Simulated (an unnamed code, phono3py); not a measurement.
**TePb (Fm-3m): thermal conductivity with phono3py**

Wanted: the sensitivity of κ of TePb to the choices of the transport step.

What experiment has found for this phase:
- thermal conductivity 2.4 W/m/K near room temperature (given in “Ultralow thermal conductivity from transverse acoustic phonon suppression in distorted crystalline \alpha-MgAgSb”, 2020, arxiv:2001.07070)
- thermal conductivity 2.4 W/m/K near room temperature (given in “Ultralow thermal conductivity from transverse acoustic phonon suppression in distorted crystalline α-MgAgSb”, 2020, pmc:7029039)

Program: phono3py 4.10.0. Level of theory: DFT LDA, scalar-relativistic, plane waves, PAW; phono3py on the unnamed code's force constants. Results are calculated unless marked as measured.

Most raw output is cut from this account.

### 1. The starting structure

It takes space group Fm-3m (No. 225, cubic). The conventional cell has a = 6.380 Å, b = 6.380 Å, c = 6.380 Å, α = 90.00°, β = 90.00°, γ = 90.00°. Nearest to Te lie 6 Pb at 3.19 Å. Nearest to Pb lie 6 Te at 3.19 Å. Farther neighbours and most contacts between anions are not listed.

### 2. Relaxation-time solution

The base run: each mode relaxes on its own with natural isotopes, and rates are split into normal and umklapp parts.

Input file phono3py.yaml:

```yaml
phono3py:
  version: "4.10.0"
  frequency_unit_conversion_factor: 15.633302
  symmetry_tolerance: 1.00000e-05

physical_unit:
  atomic_mass: "AMU"
  length: "angstrom"

space_group:
  type: "Fm-3m"
  number: 225
  Hall_symbol: "-F 4 2 3"

primitive_matrix:
- [  1.000000000000000,  0.000000000000000,  0.000000000000000 ]
- [  0.000000000000000,  1.000000000000000,  0.000000000000000 ]
- [  0.000000000000000,  0.000000000000000,  1.000000000000000 ]

supercell_matrix:
- [   3,   0,   0 ]
- [   0,   3,   0 ]
- [   0,   0,   3 ]

# [primitive_cell block left out]
unit_cell:
  lattice:
  - [     0.000000000000000,     3.189892505300000,     3.189892505300000 ] # a
  - [     3.189892505300000,     0.000000000000000,     3.189892505300000 ] # b
  - [     3.189892505300000,     3.189892505300000,     0.000000000000000 ] # c
  points:
  - symbol: Te # 1
    coordinates: [  0.500000000000000,  0.500000000000000,  0.500000000000000 ]
    mass: 127.600000
    reduced_to: 1
  - symbol: Pb # 2
    coordinates: [  0.000000000000000,  0.000000000000000,  0.000000000000000 ]
    mass: 207.200000
    reduced_to: 2

# [supercell block left out]
phonon_supercell_matrix:
- [   6,   0,   0 ]
- [   0,   6,   0 ]
- [   0,   0,   6 ]

# [phonon_primitive_cell block left out]
# [phonon_supercell block left out]
nac:
  born_effective_charge:
  - # 1 (Te)
    - [ -6.074779961624651,  0.000000000000000,  0.000000000000000 ]
    - [  0.000000000000000, -6.074779961624651,  0.000000000000000 ]
    - [  0.000000000000000,  0.000000000000000, -6.074779961624651 ]
  - # 2 (Pb)
    - [  6.074779961624651,  0.000000000000000,  0.000000000000000 ]
    - [  0.000000000000000,  6.074779961624651,  0.000000000000000 ]
    - [  0.000000000000000,  0.000000000000000,  6.074779961624651 ]
  dielectric_constant:
    - [ 33.078128008364942,  0.000000000000000,  0.000000000000000 ]
    - [  0.000000000000000, 33.078128008364935,  0.000000000000000 ]
    - [  0.000000000000000,  0.000000000000000, 33.078128008364949 ]
  unit_conversion_factor: 14.399645
```

The run is started by

```
phono3py phono3py.yaml --mesh 17 17 17 --br --isotope --nu --ts 100 150 200 300 400 500 600 800
```

Run time: 13 s. Hardware: 16 threads of Arm Neoverse V2, shared host; peak memory 0.22 GiB; 98 s of CPU time.

This step gave:

| Item | Value |
| --- | --- |
| κ at 300 K | 3.809 W/m/K |
| κ xx, yy, zz at 300 K | 3.809, 3.809, 3.809 W/m/K |
| normal share of three-phonon scattering at 300 K | 0.565 |

W/m/K. Kappa, by row:

```
T (K)     xx     yy     zz  yz  xz  xy
  100  11.42  11.42  11.42   0   0   0
  150  7.595  7.595  7.595   0   0   0
  200  5.701  5.701  5.701   0   0   0
  300  3.809  3.809  3.809   0   0   0
  400  2.861  2.861  2.861   0   0   0
  500  2.291  2.291  2.291   0   0   0
  600   1.91   1.91   1.91   0   0   0
  800  1.434  1.434  1.434   0   0   0
```

The lattice thermal conductivity, xx by temperature:

```
temperature (K)  lattice thermal conductivity, xx (W/m/K)
            100                                      11.4
            150                                      7.59
            200                                      5.70
            300                                      3.81
            400                                      2.86
            500                                      2.29
            600                                      1.91
            800                                      1.43
```

The mean scattering rate at 300 K by frequency:

```
frequency (THz)  normal (1/ps)  umklapp (1/ps)
           0.08              -               -
           0.23         0.0023          1.5e-4
           0.38         0.0282         0.00281
           0.53         0.0336         0.00659
           0.69          0.044          0.0185
           0.84         0.0465           0.039
           0.99         0.0554          0.0583
           1.15         0.0624          0.0549
           1.30          0.111          0.0559
           1.45          0.134          0.0659
           1.60          0.116          0.0749
           1.76          0.157           0.129
           1.91          0.257           0.185
           2.06          0.211           0.187
           2.22          0.217           0.132
           2.37          0.189           0.112
           2.52          0.148           0.113
           2.67          0.173           0.133
           2.83          0.219           0.168
           2.98          0.224           0.224
           3.13          0.222           0.192
           3.29          0.391           0.141
           3.44          0.754           0.114
           3.59            1.2           0.165
```

The base value at 300 K is 3.81 W/(m K).

The lattice thermal conductivity, xx is 3.81 W/m/K at 300 K, going as T^-1.0 above 200 K.

### 3. Two programs, one set of constants

This step: DFT LDA, scalar-relativistic, plane waves, PAW (unnamed code).

The unnamed code's figure includes its coherence part. Comparison, by row:

```
T (K)  unnamed RTA (W/m/K)  phono3py RTA (W/m/K)  difference (%)
  100               11.53                 11.42           -0.95
  150               7.685                 7.595           -1.17
  200               5.785                 5.701           -1.45
  300               3.892                 3.809           -2.13
  400               2.948                 2.861           -2.95
  500               2.384                 2.291            -3.9
  600               2.009                  1.91           -4.93
  800               1.543                 1.434           -7.06
```

### 4. Without isotopes, third order supercell 3×3×3, supercell 6×6×6

Leaving out the isotope term shows how much the natural mass disorder scatters.

This step: DFT LDA, scalar-relativistic, plane waves, PAW; phono3py on the unnamed code's force constants (phono3py 4.10.0).

phono3py.yaml is that of step 2.

The run is started by

```
phono3py phono3py.yaml --mesh 17 17 17 --br --ts 100 150 200 300 400 500 600 800
```

Wall time 8.9 s (16 threads); peak memory 0.22 GiB; 85 s of CPU time.

Numbers from this step:

```yaml
kappa_at_300_k: 3.84 W/m/K
kappa_xx_yy_zz_at_300_k: 3.84, 3.84, 3.84 W/m/K
```

W/m/K. Kappa, by row:

```
T (K)     xx     yy     zz  yz  xz  xy
  100  11.65  11.65  11.65   0   0   0
  150  7.708  7.708  7.708   0   0   0
  200  5.768  5.768  5.768   0   0   0
  300   3.84   3.84   3.84   0   0   0
  400  2.878  2.878  2.878   0   0   0
  500  2.302  2.302  2.302   0   0   0
  600  1.918  1.918  1.918   0   0   0
  800  1.438  1.438  1.438   0   0   0
```

κ at 300 K goes from 3.81 in the base run to 3.84 W/(m K).

### 5. Another q-mesh, third order supercell 3×3×3, supercell 6×6×6

The q-mesh of the transport sums changes, with the same scattering terms.

phono3py.yaml is that of step 4.

The run is started by

```
phono3py phono3py.yaml --mesh 3 3 3 --br --isotope --ts 100 300 600
```

It took 2.8 s on 16 threads; peak memory 0.22 GiB; 2.8 s of CPU time.

This step gave:

```yaml
kappa_at_300_k: 1.048 W/m/K
kappa_xx_yy_zz_at_300_k: 1.048, 1.048, 1.048 W/m/K
```

W/m/K. Kappa, by row:

```
T (K)      xx      yy      zz  yz  xz  xy
  100   3.021   3.021   3.021   0   0   0
  300   1.048   1.048   1.048   0   0   0
  600  0.5262  0.5262  0.5262   0   0   0
```

This mesh is too coarse for the transport sums: κ at 300 K comes out at 1.05 against 3.81 W/(m K) in the base run.

### 6. Another q-mesh, third order supercell 3×3×3, supercell 6×6×6 (run 2)

phono3py.yaml is that of step 5.

The run is started by

```
phono3py phono3py.yaml --mesh 5 5 5 --br --isotope --ts 100 300 600
```

Elapsed: 2.8 s, on 16 threads; peak memory 0.22 GiB; 3 s of CPU time.

W/m/K. Kappa, by row:

```
T (K)     xx     yy     zz  yz  xz  xy
  100  6.277  6.277  6.277   0   0   0
  300  2.123  2.123  2.123   0   0   0
  600  1.066  1.066  1.066   0   0   0
```

This mesh is too coarse for the transport sums: κ at 300 K comes out at 2.12 against 3.81 W/(m K) in the base run.

### 7. Another q-mesh, third order supercell 3×3×3, supercell 6×6×6 (run 3)

phono3py.yaml is that of step 6.

The run is started by

```
phono3py phono3py.yaml --mesh 9 9 9 --br --isotope --ts 100 300 600
```

Run time: 3 s. Hardware: 16 threads; peak memory 0.22 GiB.

κ at 300 K goes from 3.81 in the base run to 3.44 W/(m K).

### 8. Another q-mesh, third order supercell 3×3×3, supercell 6×6×6 (run 4)

phono3py.yaml is that of step 7.

The run is started by

```
phono3py phono3py.yaml --mesh 11 11 11 --br --isotope --ts 100 300 600
```

Elapsed: 4.4 s, on 16 threads; peak memory 0.22 GiB; 11 s of CPU time.

W/m/K. Kappa, by row:

```
T (K)     xx     yy     zz  yz  xz  xy
  100  10.71  10.71  10.71   0   0   0
  300  3.595  3.595  3.595   0   0   0
  600  1.805  1.805  1.805   0   0   0
```

κ at 300 K goes from 3.81 in the base run to 3.60 W/(m K).

### 9. Another q-mesh, third order supercell 3×3×3, supercell 6×6×6 (run 5)

phono3py.yaml is that of step 8.

The run is started by

```
phono3py phono3py.yaml --mesh 15 15 15 --br --isotope --ts 100 300 600
```

Run time: 6.3 s. Hardware: 16 threads; peak memory 0.22 GiB; 47 s of CPU time.

W/m/K. Kappa, by row:

```
T (K)     xx     yy     zz  yz  xz  xy
  100  11.22  11.22  11.22   0   0   0
  300  3.749  3.749  3.749   0   0   0
  600   1.88   1.88   1.88   0   0   0
```

κ at 300 K goes from 3.81 in the base run to 3.75 W/(m K).

### 10. Another q-mesh, third order supercell 3×3×3, supercell 6×6×6 (run 6)

phono3py.yaml is that of step 9.

The run is started by

```
phono3py phono3py.yaml --mesh 19 19 19 --br --isotope --ts 100 300 600
```

The job ended after 18 s (16 threads; peak memory 0.22 GiB).

W/m/K. Kappa, by row:

```
T (K)     xx     yy     zz  yz  xz  xy
  100  11.57  11.57  11.57   0   0   0
  300  3.855  3.855  3.855   0   0   0
  600  1.933  1.933  1.933   0   0   0
```

κ at 300 K goes from 3.81 in the base run to 3.85 W/(m K).

### 11. Another q-mesh, third order supercell 3×3×3, supercell 6×6×6 (run 7)

phono3py.yaml is that of step 10.

The run is started by

```
phono3py phono3py.yaml --mesh 25 25 25 --br --isotope --ts 100 300 600
```

Elapsed: 63 s, on 16 threads; peak memory 0.22 GiB; 14 min of CPU time.

W/m/K. Kappa, by row:

```
T (K)     xx     yy     zz  yz  xz  xy
  100   11.9   11.9   11.9   0   0   0
  300  3.961  3.961  3.961   0   0   0
  600  1.986  1.986  1.986   0   0   0
```

κ at 300 K goes from 3.81 in the base run to 3.96 W/(m K).

### 12. Another q-mesh, third order supercell 3×3×3, supercell 6×6×6 (run 8)

phono3py.yaml is that of step 11.

The run is started by

```
phono3py phono3py.yaml --mesh 31 31 31 --br --isotope --ts 100 300 600
```

Wall time 3.7 min (16 threads); peak memory 0.22 GiB; 50 min of CPU time.

W/m/K. Kappa, by row:

```
T (K)     xx     yy     zz  yz  xz  xy
  100  12.05  12.05  12.05   0   0   0
  300  4.007  4.007  4.007   0   0   0
  600  2.009  2.009  2.009   0   0   0
```

κ at 300 K goes from 3.81 in the base run to 4.01 W/(m K).

### 13. Mesh convergence

This step: DFT LDA, scalar-relativistic, plane waves, PAW (phono3py 4.10.0).

Series, by row:

```
mesh points along each axis  kappa at 100 K (W/m/K)  kappa at 300 K (W/m/K)  kappa at 600 K (W/m/K)  seconds
                          3                   3.021                   1.048                  0.5262     2.82
                          5                   6.277                   2.123                   1.066     2.83
                          9                   10.21                   3.441                   1.729     3.02
                         11                   10.71                   3.595                   1.805     4.41
                         15                   11.22                   3.749                    1.88     6.27
                         19                   11.57                   3.855                   1.933    18.06
                         25                    11.9                   3.961                   1.986    63.14
                         31                   12.05                   4.007                   2.009    221.8
```

### 14. Boundary scattering, third order supercell 3×3×3, supercell 6×6×6

A boundary term v/L is added to each rate, a simple model of grains or a thin sample.

This step: DFT LDA, scalar-relativistic, plane waves, PAW; phono3py on the unnamed code's force constants (phono3py 4.10.0).

phono3py.yaml is that of step 12.

The run is started by

```
phono3py phono3py.yaml --mesh 17 17 17 --br --isotope --boundary-mfp 0.3 --ts 100 150 200 300 400 500 600 800
```

Run time: 10 s. Hardware: 16 threads; peak memory 0.22 GiB.

Numbers from this step:

```
κ at 300 K            : 3.565 W/m/K
κ xx, yy, zz at 300 K : 3.565, 3.565, 3.565 W/m/K
```

W/m/K. Kappa, by row:

```
T (K)     xx     yy     zz  yz  xz  xy
  100  9.626  9.626  9.626   0   0   0
  150  6.746  6.746  6.746   0   0   0
  200  5.197  5.197  5.197   0   0   0
  300  3.565  3.565  3.565   0   0   0
  400  2.716  2.716  2.716   0   0   0
  500  2.194  2.194  2.194   0   0   0
  600  1.841  1.841  1.841   0   0   0
  800  1.393  1.393  1.393   0   0   0
```

κ at 300 K goes from 3.81 in the base run to 3.56 W/(m K).

### 15. Boundary scattering, third order supercell 3×3×3, supercell 6×6×6 (run 2)

phono3py.yaml is that of step 14.

The run is started by

```
phono3py phono3py.yaml --mesh 17 17 17 --br --isotope --boundary-mfp 1 --ts 100 150 200 300 400 500 600 800
```

It took 10 s on 16 threads; peak memory 0.22 GiB.

This step gave:

- κ at 300 K: 3.719 W/m/K
- κ xx, yy, zz at 300 K: 3.719, 3.719, 3.719 W/m/K

W/m/K. Kappa, by row:

```
T (K)     xx     yy     zz  yz  xz  xy
  100  10.67  10.67  10.67   0   0   0
  150  7.257  7.257  7.257   0   0   0
  200  5.506  5.506  5.506   0   0   0
  300  3.719  3.719  3.719   0   0   0
  400  2.809  2.809  2.809   0   0   0
  500  2.257  2.257  2.257   0   0   0
  600  1.886  1.886  1.886   0   0   0
  800   1.42   1.42   1.42   0   0   0
```

κ at 300 K goes from 3.81 in the base run to 3.72 W/(m K).

### 16. Direct solution of the linearised equation, third order supercell 3×3×3, supercell 6×6×6

Solving the linearised equation directly keeps the heat that normal processes pass on between modes; it is dearer, so the mesh may be smaller.

phono3py.yaml is that of step 15.

The run is started by

```
phono3py phono3py.yaml --mesh 17 17 17 --lbte --isotope --ts 100 300 600
```

Wall time 2 min (16 threads); peak memory 0.36 GiB; 3.5 min of CPU time.

Numbers from this step:

```
κ at 300 K            : 4.527 W/m/K
κ xx, yy, zz at 300 K : 4.527, 4.527, 4.527 W/m/K
```

W/m/K. Kappa, by row:

```
T (K)     xx     yy     zz  yz  xz  xy  RTA mean
  100  13.36  13.36  13.36   0   0   0     11.42
  300  4.527  4.527  4.527   0   0   0     3.809
  600  2.279  2.279  2.279   0   0   0      1.91
```

κ at 300 K goes from 3.81 in the base run to 4.53 W/(m K).

### 17. Adding coherences, third order supercell 3×3×3, supercell 6×6×6

Close branches can carry heat by tunnelling between them, which the particle picture leaves out.

phono3py.yaml is that of step 16.

The run is started by

```
phono3py phono3py.yaml --mesh 17 17 17 --br --isotope --tt smm19 --ts 100 150 200 300 400 500 600 800
```

It took 9.9 s on 16 threads; peak memory 0.22 GiB; 94 s of CPU time.

This step gave:

| Item | Value |
| --- | --- |
| κ at 300 K | 3.882 W/m/K |
| κ xx, yy, zz at 300 K | 3.882, 3.882, 3.882 W/m/K |

W/m/K. Kappa, by row:

```
T (K)     xx     yy     zz  yz  xz  xy  intra mean  inter mean
  100  11.49  11.49  11.49   0   0   0       11.42     0.07498
  150  7.663  7.663  7.663   0   0   0       7.595     0.06832
  200  5.769  5.769  5.769   0   0   0       5.701     0.06795
  300  3.882  3.882  3.882   0   0   0       3.809     0.07329
  400  2.942  2.942  2.942   0   0   0       2.861     0.08087
  500  2.379  2.379  2.379   0   0   0       2.291     0.08858
  600  2.006  2.006  2.006   0   0   0        1.91     0.09578
  800  1.542  1.542  1.542   0   0   0       1.434      0.1081
```

κ at 300 K goes from 3.81 in the base run to 3.88 W/(m K).

### 18. Gaussian smearing, third order supercell 3×3×3, supercell 6×6×6

A Gaussian replaces the tetrahedron method for energy conservation; its width must match the mesh.

phono3py.yaml is that of step 17.

The run is started by

```
phono3py phono3py.yaml --mesh 17 17 17 --br --isotope --sigma 0.01 --ts 100 300 600
```

Wall time 8.5 s (16 threads); peak memory 0.22 GiB.

This step gave:

```yaml
kappa_at_300_k: 3.909 W/m/K
kappa_xx_yy_zz_at_300_k: 3.909, 3.909, 3.909 W/m/K
```

W/m/K. Kappa, by row:

```
T (K)     xx     yy     zz  yz  xz  xy
  100   11.7   11.7   11.7   0   0   0
  300  3.909  3.909  3.909   0   0   0
  600  1.962  1.962  1.962   0   0   0
```

With a width of 0.01 THz κ at 300 K is 3.91 W/(m K), +2.6 % from the tetrahedron value.

For the κ at 300 K, step 2 gave 3.81 W/m/K; this run, with delta function Gaussian and sigma 0.01 THz, gives 3.91 W/m/K (+3 %).

### 19. Gaussian smearing, third order supercell 3×3×3, supercell 6×6×6 (run 2)

phono3py.yaml is that of step 18.

The run is started by

```
phono3py phono3py.yaml --mesh 17 17 17 --br --isotope --sigma 1 --ts 100 300 600
```

Run time: 8.4 s. Hardware: 16 threads; peak memory 0.22 GiB.

Numbers from this step:

```yaml
kappa_at_300_k: 3.014 W/m/K
kappa_xx_yy_zz_at_300_k: 3.014, 3.014, 3.014 W/m/K
```

W/m/K. Kappa, by row:

```
T (K)     xx     yy     zz  yz  xz  xy
  100  9.084  9.084  9.084   0   0   0
  300  3.014  3.014  3.014   0   0   0
  600  1.507  1.507  1.507   0   0   0
```

With a width of 1 THz κ at 300 K is 3.01 W/(m K), -20.9 % from the tetrahedron value; a width this large blurs energy conservation.

Between step 18 and this run (sigma 1 THz) the value for the κ at 300 K moves from 3.91 W/m/K to 3.01 W/m/K (-23 %).

(Continued in part 2 of 2.)

[Logs are printed without paths, hosts, clocks, repeated set-up lines and the standing remarks that a program may print on its own settings, such as how far it seeks lower states.]

[Hosts, paths, dates, database ids (printed as entryN), source tags and the programs' standing remarks are cut or masked in the printed files.]

[A step with changed settings may run another functional than the one named; its input shows which.]

[Pressures of single members of a volume series are the stress at the run's cutoff; with an incomplete basis they can lie off −dE/dV of the same runs, and they are not shown converged.]
